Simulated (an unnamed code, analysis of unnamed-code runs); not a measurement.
# K2PdCl4 (P4/mmm), nudged elastic band: K_i by the interstitialcy path (q = +1), part 2 of 3

Wanted: path and barrier of a jump of K in K2PdCl4 (P4/mmm) at charge +1. The case: K_i by the interstitialcy path, in a cell of 42 host atoms with 1 K put in.

unnamed code; plane-wave PAW DFT, PBEsol; nudged elastic band between two relaxed defect structures at fixed charge in a uniform background.

So far: The structure; Relaxation of the start point, charge +1; Relaxation of the end point, charge +1.

### Step 4. Nudged elastic band, charge +1

5 movable images are laid between the ends on a pair-potential path, which keeps atoms from colliding in the first guess. Each image feels the true force across the path and a spring force along it. The highest image is set to climb to the top of the path.

This step: plane-wave PAW DFT, PBEsol; nudged elastic band between two relaxed defect structures at fixed charge in a uniform background.

The input, qp1.neb/input.yaml:

```yaml
crystal:
  lattice:
    - [6.99361511, 6.99361511, 0.0]
    - [-6.99361511, 6.99361511, 0.0]
    - [0.0, 0.0, 12.26437629]
  atoms:
    - { symbol: K, position: [0.23114189, 0.73144119, 0.16656872] }
    - { symbol: K, position: [0.76867307, 0.26882085, 0.16668128] }
    - { symbol: K, position: [0.23123141, 0.26889844, 0.16667249] }
    - { symbol: K, position: [0.76852316, 0.73143994, 0.16654783] }
    - { symbol: Pd, position: [-0.0001063, 0.0001487, 0.00621209] }
    - { symbol: Pd, position: [0.49990324, 0.50008366, 0.00619866] }
    - { symbol: Cl, position: [-0.00017357, 0.76884049, -0.00070912] }
    - { symbol: Cl, position: [0.49985822, 0.26731204, 0.00757206] }
    - { symbol: Cl, position: [0.23266005, 6.792e-05, 0.00757644] }
    - { symbol: Cl, position: [0.73122211, 0.50005011, -0.00058912] }
    - { symbol: Cl, position: [0.26858856, 0.50012872, -0.00067943] }
    - { symbol: Cl, position: [0.76712252, 0.0001938, 0.00747283] }
    - { symbol: Cl, position: [-1.978e-05, 0.23147257, -0.00051683] }
    - { symbol: Cl, position: [0.49996111, 0.73285062, 0.0074467] }
    - { symbol: K, position: [0.24985885, 0.75018203, 0.50277202] }
    - { symbol: K, position: [0.74989328, 0.25012567, 0.50283457] }
    - { symbol: K, position: [0.24989569, 0.25011908, 0.5028607] }
    - { symbol: K, position: [0.74985237, 0.75010275, 0.50273792] }
    - { symbol: Pd, position: [-0.00013421, 5.09e-05, 0.32705825] }
    - { symbol: Pd, position: [0.49978462, 0.50017674, 0.32708542] }
    - { symbol: Cl, position: [-0.00018057, 0.76873101, 0.3337979] }
    - { symbol: Cl, position: [0.49979653, 0.26740799, 0.32586519] }
    - { symbol: Cl, position: [0.23262489, 5.7e-05, 0.32583236] }
    - { symbol: Cl, position: [0.73110112, 0.50016404, 0.33387827] }
    - { symbol: Cl, position: [0.26846998, 0.50018995, 0.33388765] }
    - { symbol: Cl, position: [0.76709271, 0.00012153, 0.32570097] }
    - { symbol: Cl, position: [-6.087e-05, 0.23135894, 0.33394134] }
    - { symbol: Cl, position: [0.49981051, 0.73294372, 0.32572734] }
    - { symbol: K, position: [0.24988662, 0.75009712, 0.83040661] }
    - { symbol: K, position: [0.74991328, 0.2500286, 0.83052376] }
    - { symbol: K, position: [0.24997692, 0.25002899, 0.83051682] }
    - { symbol: K, position: [0.7498793, 0.75008207, 0.83034562] }
    - { symbol: Pd, position: [-8.293e-05, 0.0001342, 0.6666131] }
    - { symbol: Pd, position: [0.49988136, 0.50010699, 0.66660686] }
    - { symbol: Cl, position: [-4.301e-05, 0.768515, 0.66650619] }
    - { symbol: Cl, position: [0.49997559, 0.26840407, 0.66669243] }
    - { symbol: Cl, position: [0.23161984, 0.00017842, 0.66667585] }
    - { symbol: Cl, position: [0.7314993, 0.50015931, 0.66661579] }
    - { symbol: Cl, position: [0.26826334, 0.50004195, 0.66660932] }
    - { symbol: Cl, position: [0.76821143, 7.968e-05, 0.66654686] }
    - { symbol: Cl, position: [-0.00013515, 0.23175183, 0.66674067] }
    - { symbol: Cl, position: [0.49981317, 0.73181295, 0.66652248] }
    - { symbol: K, position: [0.49985929, 1.00021519, 0.16679443] }
total_charge: 1
basis:
  ecutwfc: 420
  xc_grid: 2
hamiltonian:
  xc: pbesol
kpoints:
  mp_grid: { grid: [1, 1, 1] }
scf:
  occupations: { method: fixed }
  max_iter: 120
output:
  forces: true
neb:
  images: 5
  f_tol: 0.05
  climbing: true
  initial_path: idpp
  max_iterations: 45
  order_check: true
  final_atoms:
    - { symbol: K, position: [0.35943977, 0.35786259, 0.16651161] }
    - { symbol: K, position: [0.75143959, 0.25107034, 0.16661125] }
    - { symbol: K, position: [0.14372362, 0.14456967, 0.16647827] }
    - { symbol: K, position: [0.75084004, 0.7512314, 0.16662536] }
[... 2 atom lines left out ...]
    - { symbol: Cl, position: [-0.00139313, 0.76568554, -0.00288381] }
[... 1 atom line left out ...]
    - { symbol: Cl, position: [0.2289595, -0.00712066, -0.02291995] }
[... 1 atom line left out ...]
    - { symbol: Cl, position: [0.27325075, 0.50841663, -0.02306744] }
[... 2 atom lines left out ...]
    - { symbol: Cl, position: [0.50324569, 0.73618676, -0.00295355] }
[... 6 atom lines left out ...]
    - { symbol: Cl, position: [-0.00137663, 0.76570635, 0.336169] }
[... 1 atom line left out ...]
    - { symbol: Cl, position: [0.2289732, -0.00709093, 0.35615292] }
[... 1 atom line left out ...]
    - { symbol: Cl, position: [0.27328709, 0.50847145, 0.35638568] }
[... 2 atom lines left out ...]
    - { symbol: Cl, position: [0.50326461, 0.73623476, 0.33623609] }
[... 14 atom lines left out ...]
    - { symbol: K, position: [0.25083036, 0.75092196, 0.16661005] }
```

Command:

```console
$ dft run input.yaml --threads 4 --pin off --max-ram 7536MiB --backend cpu --events-out ev --progress --plain --runs-dir out
```

Numbers of over 12 decimals in the logs are rounded to 6 here.

The log of the run:

```text
[...]
Warning: neb: disabling space-group detection — the band's intermediate images generally break the endpoint symmetry, so no spatial operation reduces the k-mesh or symmetrises the density, except that a semilocal band can use its path's symmetry ahead of [...]
[...]
parallel-image band execution: 2 concurrent image workers
NEB image 0
Crystal: 43 atoms, lattice volume = 1199.717 Å³
Basis set: ecut = 420 eV, 23469 PW (Γ), exchange–correlation on 144×144×180 points (8 copies of the dense FFT grid, shifted against one another)
Bands: 239, of which v1, the nominal top of the filled ones, is band 196 counted from 1 (195 counted from 0)
Symmetry: 1 space group operations
k-points: 1
[...]
SCF iter   1: F=—  HF=-86671.794616 eV  |F-HF|=—  |Δ(HF+E_count)|=         —  Δρ=6.36e-3  dr2=9.94e-1  ethr=1.77e-3  ⟨swp⟩=4.0  Hψ=726  notcnv=0  defer=38
[...]
SCF iter   9: F=-86671.608527 eV  HF=-86671.608527 eV  |F-HF|=2.58e-8  |Δ(HF+E_count)|=   7.19e-7  Δρ=1.66e-6  dr2=5.61e-8  ethr=2.55e-11  ⟨swp⟩=3.0  Hψ=890  notcnv=0
SCF 1 converged in 9 iterations: F = -86671.608527 eV  dr2 = 5.61e-8
[...]
NSCF: frozen V_eff on 1 k-points
NEB image 6
SCF iter   1: F=—  HF=-86670.299316 eV  |F-HF|=—  |Δ(HF+E_count)|=         —  Δρ=6.70e-3  dr2=1.14e0  ethr=1.77e-3  ⟨swp⟩=4.0  Hψ=726  notcnv=0  defer=37
[...]
SCF iter  10: F=-86670.080202 eV  HF=-86670.080202 eV  |F-HF|=2.76e-10  |Δ(HF+E_count)|=   3.27e-8  Δρ=9.35e-7  dr2=1.95e-8  ethr=2.55e-11  ⟨swp⟩=4.0  Hψ=723  notcnv=0
SCF 2 converged in 10 iterations: F = -86670.080202 eV  dr2 = 1.95e-8
[...]
NEB end point (image 0): max|allowed force component| = 1.830e-3 eV/Å (the criterion of neb.relax_end_points is 1.000e-2)
NEB end point (image 6): max|allowed force component| = 1.311e-2 eV/Å (the criterion of neb.relax_end_points is 1.000e-2)
NEB image 1
SCF iter   1: F=—  HF=-86671.410854 eV  |F-HF|=—  |Δ(HF+E_count)|=         —  Δρ=6.38e-3  dr2=1.02e0  ethr=1.77e-3  ⟨swp⟩=4.0  Hψ=727  notcnv=0  defer=37
[...]
SCF iter  11: F=-86671.219894 eV  HF=-86671.219894 eV  |F-HF|=1.16e-10  |Δ(HF+E_count)|=   1.24e-8  Δρ=5.38e-7  dr2=5.91e-9  ethr=2.55e-11  ⟨swp⟩=4.0  Hψ=723  notcnv=0
SCF 3 converged in 11 iterations: F = -86671.219894 eV  dr2 = 5.91e-9
NEB image 2
SCF iter   1: F=—  HF=-86670.590973 eV  |F-HF|=—  |Δ(HF+E_count)|=         —  Δρ=6.46e-3  dr2=1.07e0  ethr=1.77e-3  ⟨swp⟩=4.0  Hψ=728  notcnv=0  defer=37
[...]
SCF iter  11: F=-86670.388055 eV  HF=-86670.388055 eV  |F-HF|=3.38e-9  |Δ(HF+E_count)|=   1.73e-8  Δρ=6.15e-7  dr2=7.26e-9  ethr=2.55e-11  ⟨swp⟩=4.0  Hψ=723  notcnv=0
SCF 4 converged in 11 iterations: F = -86670.388055 eV  dr2 = 7.26e-9
NEB image 3
SCF iter   1: F=—  HF=-86669.804138 eV  |F-HF|=—  |Δ(HF+E_count)|=         —  Δρ=6.56e-3  dr2=1.12e0  ethr=1.77e-3  ⟨swp⟩=4.0  Hψ=728  notcnv=0  defer=37
[...]
SCF iter  11: F=-86669.589138 eV  HF=-86669.589138 eV  |F-HF|=6.08e-9  |Δ(HF+E_count)|=   1.58e-8  Δρ=5.83e-7  dr2=6.39e-9  ethr=2.55e-11  ⟨swp⟩=2.0  Hψ=829  notcnv=0
SCF 5 converged in 11 iterations: F = -86669.589138 eV  dr2 = 6.39e-9
NEB image 4
SCF iter   1: F=—  HF=-86669.554320 eV  |F-HF|=—  |Δ(HF+E_count)|=         —  Δρ=6.63e-3  dr2=1.14e0  ethr=1.77e-3  ⟨swp⟩=4.0  Hψ=726  notcnv=0  defer=37
[...]
SCF iter  10: F=-86669.333789 eV  HF=-86669.333789 eV  |F-HF|=1.22e-8  |Δ(HF+E_count)|=   8.60e-8  Δρ=1.52e-6  dr2=3.70e-8  ethr=2.55e-11  ⟨swp⟩=4.0  Hψ=728  notcnv=0
SCF 6 converged in 10 iterations: F = -86669.333789 eV  dr2 = 3.70e-8
NEB image 5
SCF iter   1: F=—  HF=-86669.954445 eV  |F-HF|=—  |Δ(HF+E_count)|=         —  Δρ=6.68e-3  dr2=1.14e0  ethr=1.77e-3  ⟨swp⟩=4.0  Hψ=726  notcnv=0  defer=37
[...]
SCF iter  10: F=-86669.733992 eV  HF=-86669.733992 eV  |F-HF|=3.69e-8  |Δ(HF+E_count)|=   3.30e-8  Δρ=1.90e-6  dr2=5.83e-8  ethr=2.55e-11  ⟨swp⟩=4.0  Hψ=730  notcnv=0
SCF 7 converged in 10 iterations: F = -86669.733992 eV  dr2 = 5.83e-8
NEB iter   1: max|band force component| = 1.200e0 eV/Å  barrier→ = 2.2747 eV  barrier← = 0.7464 eV  Δτ_max = 0.2000 Å  (72 SCF iters)
NEB image 1
[...]
iter 1 solved again at ethr=6.60e-5 eV; its pass at ethr=3.10e-3 eV (dr2=2.59e-1 eV) is discarded
[...]
SCF iter   9: F=-86671.302026 eV  HF=-86671.302026 eV  |F-HF|=2.58e-8  |Δ(HF+E_count)|=   5.22e-8  Δρ=1.38e-6  dr2=2.93e-8  ethr=2.55e-11  ⟨swp⟩=3.0  Hψ=909  notcnv=0
SCF 8 converged in 9 iterations: F = -86671.302026 eV  dr2 = 2.93e-8
NEB image 2
[...]
SCF iter  10: F=-86670.631712 eV  HF=-86670.631712 eV  |F-HF|=1.32e-8  |Δ(HF+E_count)|=   6.68e-8  Δρ=6.69e-7  dr2=8.33e-9  ethr=2.55e-11  ⟨swp⟩=4.0  Hψ=724  notcnv=0
SCF 9 converged in 10 iterations: F = -86670.631712 eV  dr2 = 8.33e-9
NEB image 3
[...]
SCF iter  10: F=-86669.943021 eV  HF=-86669.943021 eV  |F-HF|=2.60e-8  |Δ(HF+E_count)|=   5.44e-8  Δρ=1.01e-6  dr2=2.06e-8  ethr=2.55e-11  ⟨swp⟩=2.0  Hψ=737  notcnv=0
SCF 10 converged in 10 iterations: F = -86669.943021 eV  dr2 = 2.06e-8
NEB image 4
[...]
SCF iter  10: F=-86669.729884 eV  HF=-86669.729884 eV  |F-HF|=1.38e-8  |Δ(HF+E_count)|=   1.81e-8  Δρ=1.12e-6  dr2=2.26e-8  ethr=2.55e-11  ⟨swp⟩=2.0  Hψ=819  notcnv=0
SCF 11 converged in 10 iterations: F = -86669.729884 eV  dr2 = 2.26e-8
NEB image 5
[...]
SCF iter  10: F=-86669.952889 eV  HF=-86669.952889 eV  |F-HF|=1.81e-8  |Δ(HF+E_count)|=   8.36e-8  Δρ=7.76e-7  dr2=1.18e-8  ethr=2.55e-11  ⟨swp⟩=4.0  Hψ=724  notcnv=0
SCF 12 converged in 10 iterations: F = -86669.952889 eV  dr2 = 1.18e-8
NEB iter   2: max|band force component| = 2.281e-1 eV/Å  barrier→ = 1.8786 eV  barrier← = 0.3503 eV  CI = image 4  Δτ_max = 0.1760 Å  (49 SCF iters)
NEB image 1
[...]
SCF iter   9: F=-86671.337069 eV  HF=-86671.337069 eV  |F-HF|=1.05e-8  |Δ(HF+E_count)|=  1.60e-10  Δρ=1.59e-6  dr2=4.08e-8  ethr=2.55e-11  ⟨swp⟩=3.0  Hψ=909  notcnv=0
SCF 13 converged in 9 iterations: F = -86671.337069 eV  dr2 = 4.08e-8
NEB image 2
[...]
SCF iter   9: F=-86670.729241 eV  HF=-86670.729241 eV  |F-HF|=3.60e-8  |Δ(HF+E_count)|=   2.15e-9  Δρ=1.96e-6  dr2=6.82e-8  ethr=2.55e-11  ⟨swp⟩=3.0  Hψ=908  notcnv=0
SCF 14 converged in 9 iterations: F = -86670.729241 eV  dr2 = 6.82e-8
NEB image 3
[...]
SCF 120 converged in 10 iterations: F = -86670.054635 eV  dr2 = 2.25e-8
NEB point between images 0 and 1
[...]
SCF iter  11: F=-86671.543129 eV  HF=-86671.543129 eV  |F-HF|=2.42e-8  |Δ(HF+E_count)|=   1.13e-7  Δρ=8.88e-7  dr2=1.72e-8  ethr=2.55e-11  ⟨swp⟩=4.0  Hψ=646  notcnv=0
SCF 121 converged in 11 iterations: F = -86671.543129 eV  dr2 = 1.72e-8
NEB point between images 0 and 1
[...]
SCF iter  10: F=-86671.246807 eV  HF=-86671.246807 eV  |F-HF|=6.62e-9  |Δ(HF+E_count)|=   4.32e-9  Δρ=1.17e-6  dr2=2.33e-8  ethr=2.55e-11  ⟨swp⟩=4.0  Hψ=725  notcnv=0
SCF 122 converged in 10 iterations: F = -86671.246807 eV  dr2 = 2.33e-8
NEB point between images 1 and 2
[...]
SCF iter  10: F=-86671.041230 eV  HF=-86671.041230 eV  |F-HF|=1.14e-8  |Δ(HF+E_count)|=   4.61e-8  Δρ=9.33e-7  dr2=1.76e-8  ethr=2.55e-11  ⟨swp⟩=4.0  Hψ=719  notcnv=0
SCF 123 converged in 10 iterations: F = -86671.041230 eV  dr2 = 1.76e-8
NEB point between images 1 and 2
[...]
SCF iter  11: F=-86671.069297 eV  HF=-86671.069297 eV  |F-HF|=2.55e-8  |Δ(HF+E_count)|=   6.21e-8  Δρ=1.08e-6  dr2=2.12e-8  ethr=2.55e-11  ⟨swp⟩=4.0  Hψ=722  notcnv=0
SCF 124 converged in 11 iterations: F = -86671.069297 eV  dr2 = 2.12e-8
NEB point between images 3 and 4
[...]
SCF iter  10: F=-86671.298517 eV  HF=-86671.298517 eV  |F-HF|=4.07e-9  |Δ(HF+E_count)|=   5.53e-9  Δρ=6.30e-7  dr2=7.43e-9  ethr=2.55e-11  ⟨swp⟩=4.0  Hψ=707  notcnv=0
SCF 125 converged in 10 iterations: F = -86671.298517 eV  dr2 = 7.43e-9
NEB point between images 3 and 4
[...]
SCF iter  11: F=-86670.779529 eV  HF=-86670.779529 eV  |F-HF|=3.45e-8  |Δ(HF+E_count)|=   1.35e-7  Δρ=9.61e-7  dr2=1.81e-8  ethr=2.55e-11  ⟨swp⟩=4.0  Hψ=708  notcnv=0
SCF 126 converged in 11 iterations: F = -86670.779529 eV  dr2 = 1.81e-8
NEB point between images 4 and 5
[...]
SCF iter  10: F=-86670.266961 eV  HF=-86670.266961 eV  |F-HF|=3.65e-8  |Δ(HF+E_count)|=   1.05e-8  Δρ=8.48e-7  dr2=1.73e-8  ethr=2.55e-11  ⟨swp⟩=2.0  Hψ=821  notcnv=0
SCF 127 converged in 10 iterations: F = -86670.266961 eV  dr2 = 1.73e-8
NEB point between images 4 and 5
[...]
SCF iter  11: F=-86670.030226 eV  HF=-86670.030226 eV  |F-HF|=4.07e-8  |Δ(HF+E_count)|=   1.54e-7  Δρ=1.07e-6  dr2=2.89e-8  ethr=2.55e-11  ⟨swp⟩=4.0  Hψ=719  notcnv=0
SCF 128 converged in 11 iterations: F = -86670.030226 eV  dr2 = 2.89e-8
NEB iter  19: max|band force component| = 3.642e-2 eV/Å  barrier→ = 1.5729 eV  barrier← = 0.0446 eV  CI = image 5  CI's point: of a kind that is not told: the force calls were inconclusive, a negative curvature could not be distinguished from the path's own, the only one lies far off the path, or fixed occupations may fill a level only in part  Δτ_max = 0.0000 Å  (360 SCF iters)
SCF converged after 7 iterations
Free energy (F): -86670.035594 eV
[...]
Internal energy: -86670.035594 eV  (E = F + TS)
E sigma→0 (E₀):  -86670.035594 eV
Fermi energy:    3.107035 eV
[...]
--- Forces (eV/Å), atoms counted from 1 ---
  atom   1  K     -0.00119541    -0.00463331     0.00412883
  atom   2  K     -0.00147342    -0.00065479     0.00042589
  atom   3  K      0.00083685    -0.00289386     0.00251481
  atom   4  K      0.00051636    -0.00019837     0.00034606
  [... 4 atoms left out ...]
  atom   9  Cl     0.00196394     0.00378205    -0.00270420
  [... 1 atom left out ...]
  atom  11  Cl    -0.00536413    -0.00048066    -0.00244660
  [... 2 atoms left out ...]
  atom  14  Cl    -0.00045435     0.00097871    -0.00068415
  [... 8 atoms left out ...]
  atom  23  Cl     0.00054919     0.00478105     0.00077278
  [... 1 atom left out ...]
  atom  25  Cl    -0.00283189    -0.00183463    -0.00107609
  [... 2 atoms left out ...]
  atom  28  Cl    -0.00008144     0.00168173     0.00042910
  [... 14 atoms left out ...]
  atom  43  K      0.00470440     0.00215355     0.00055467
  max |Σ_I F_I| component: 5.02e-5 eV/Å
--- Band table (eV) ---
[...]
this run last wrote the band of iteration 19 to <dir>; this run last wrote the band within `neb.f_tol` of iteration 18 to <dir>
--- NEB band (7 images, 19 band iterations, 1192 SCF iterations) ---
  forward barrier  = 1.572933 eV
  backward barrier = 0.044608 eV
  climbing image's point = of a kind that is not told: the force calls were inconclusive, a negative curvature could not be distinguished from the path's own, the only one lies far off the path, or fixed occupations may fill a level only in part (lowest [...]
  energies are F+E_penalty+E_count in eV, relative to image 0
  image     s (Å)  Δ vs image 0  max|band force component| (eV/Å)
      0    0.0000      0.000000                                 —
      1    1.6777      0.485894                          3.020e-3
      2    3.3555      0.427603                          2.793e-3
      3    5.0334      0.147990                          2.331e-2
      4    6.7112      1.081525                          3.642e-2
  *   5    8.3826      1.572933                          9.846e-3
      6    9.6046      1.528325                                 —
  climbing-image geometry (image 5):
  cell:  # Å, volume = 1199.7173 Å³
    - [6.99361511, 6.99361511, 0.0]
    - [-6.99361511, 6.99361511, 0.0]
    - [0.0, 0.0, 12.26437629]
  atoms:
    - { symbol: K, position: [0.312838, 0.396841, 0.166496] }
    - { symbol: K, position: [0.755497, 0.254983, 0.166620] }
    - { symbol: K, position: [0.211030, 0.124365, 0.166717] }
    - { symbol: K, position: [0.749259, 0.754568, 0.166632] }
    - { symbol: Pd, position: [0.002250, -0.004011, -0.011389] }
    - { symbol: Pd, position: [0.501577, 0.510573, -0.016922] }
    - { symbol: Cl, position: [-0.005985, 0.765535, -0.003709] }
    - { symbol: Cl, position: [0.492656, 0.277221, -0.006371] }
    - { symbol: Cl, position: [0.233384, -0.019331, -0.029921] }
    - { symbol: Cl, position: [0.731004, 0.501572, 0.000996] }
    - { symbol: Cl, position: [0.269860, 0.522196, -0.035390] }
    - { symbol: Cl, position: [0.772465, 0.007997, 0.002768] }
    - { symbol: Cl, position: [0.014298, 0.228738, -0.002683] }
    - { symbol: Cl, position: [0.505818, 0.740734, -0.005543] }
    - { symbol: K, position: [0.249853, 0.753232, 0.519662] }
    - { symbol: K, position: [0.753264, 0.254270, 0.502431] }
    - { symbol: K, position: [0.252068, 0.251610, 0.509037] }
    - { symbol: K, position: [0.750483, 0.755096, 0.503258] }
    - { symbol: Pd, position: [0.002141, -0.004106, 0.344724] }
    - { symbol: Pd, position: [0.501452, 0.510486, 0.350121] }
    - { symbol: Cl, position: [-0.006050, 0.765442, 0.336975] }
    - { symbol: Cl, position: [0.492537, 0.277129, 0.339512] }
    - { symbol: Cl, position: [0.233265, -0.019450, 0.363332] }
    - { symbol: Cl, position: [0.730882, 0.501489, 0.332269] }
    - { symbol: Cl, position: [0.269727, 0.522142, 0.368540] }
    - { symbol: Cl, position: [0.772366, 0.007932, 0.330489] }
    - { symbol: Cl, position: [0.014163, 0.228647, 0.336071] }
    - { symbol: Cl, position: [0.505713, 0.740649, 0.338818] }
    - { symbol: K, position: [0.249860, 0.753382, 0.813635] }
    - { symbol: K, position: [0.753326, 0.254308, 0.830836] }
    - { symbol: K, position: [0.252087, 0.251599, 0.824237] }
    - { symbol: K, position: [0.750536, 0.755129, 0.830006] }
    - { symbol: Pd, position: [-0.002025, 0.005877, 0.666621] }
    - { symbol: Pd, position: [0.504631, 0.501268, 0.666634] }
    - { symbol: Cl, position: [-0.004264, 0.774135, 0.666621] }
    - { symbol: Cl, position: [0.505903, 0.269734, 0.666619] }
    - { symbol: Cl, position: [0.229908, 0.006540, 0.666623] }
    - { symbol: Cl, position: [0.735978, 0.503086, 0.666625] }
    - { symbol: Cl, position: [0.272744, 0.498590, 0.666634] }
    - { symbol: Cl, position: [0.766721, 0.006041, 0.666627] }
    - { symbol: Cl, position: [-0.001131, 0.237354, 0.666633] }
    - { symbol: Cl, position: [0.504774, 0.733044, 0.666644] }
    - { symbol: K, position: [0.245519, 0.755100, 0.166626] }
```

Run time: 12 min. Hardware: 4 threads of Intel Xeon Platinum 8259CL at 2.50GHz (Skylake/Cascade Lake), shared host; peak memory 2.6 GiB.

The path, image by image:

| image | path (Å) | energy (eV) | K1: x, y, z (Å) |
| --- | --- | --- | --- |
| 0 | 0.000 | 0.0000 | -3.499, 6.732, 2.043 |
| 1 | 1.678 | 0.4859 | -3.481, 5.404, 2.044 |
| 2 | 3.355 | 0.4276 | -3.468, 4.344, 2.044 |
| 3 | 5.033 | 0.1480 | -3.022, 3.647, 2.043 |
| 4 | 6.711 | 1.0815 | -1.729, 4.114, 2.043 |
| 5 | 8.383 | 1.5729 | -0.587, 4.963, 2.042 |
| 6 | 9.605 | 1.5283 | 0.011, 5.017, 2.042 |

Read from the output:

| Property | Result |
| --- | --- |
| free energy | -86670.0356 eV |
| barrier forward | 1.573 eV |
| barrier backward | 0.04461 eV |
| end less start | 1.528 eV |
| hop length | 3.485 Å |

Track of the atom that was set to move:

| image | x (Å) | y (Å) | z (Å) | nearest neighbour | distance (Å) |
| --- | --- | --- | --- | --- | --- |
| 0 | -3.499 | 10.49 | 2.046 | Cl | 3.284 |
| 1 | -3.484 | 9.671 | 2.044 | Cl | 3.023 |
| 2 | -3.471 | 8.464 | 2.044 | Cl | 2.941 |
| 3 | -3.43 | 7.268 | 2.044 | Cl | 3.119 |
| 4 | -3.482 | 7.174 | 2.044 | Cl | 3.201 |
| 5 | -3.564 | 6.998 | 2.044 | Cl | 3.25 |
| 6 | -3.497 | 7.006 | 2.043 | Cl | 3.25 |

The band met its tolerance of 0.05 eV/Å after 19 iterations, with image 5 on top (the start counts as 0). K1, which moves farthest between the ends, has 8 Cl at 3.09 to 3.30 Å nearest at the start and 4 Cl at 2.80 to 3.01 Å, 1 K at 2.88 Å and 2 Pd at 3.13 Å at the top. The path has 2 maxima, and only the highest was climbed; it lies 1.42 eV above the dip at image 3. In at least one step between neighbouring images a covalent bond changes partner or an atom goes far. The images sample such a step coarsely, so the top may lie higher.

(Continued in part 3 of 3.)

[Logs are printed without paths, hosts, clocks, repeated set-up lines and the standing remarks that a program may print on its own settings, such as how far it seeks lower states.]

[Hosts, paths, dates, database ids (printed as entryN), source tags and the programs' standing remarks are cut or masked in the printed files.]
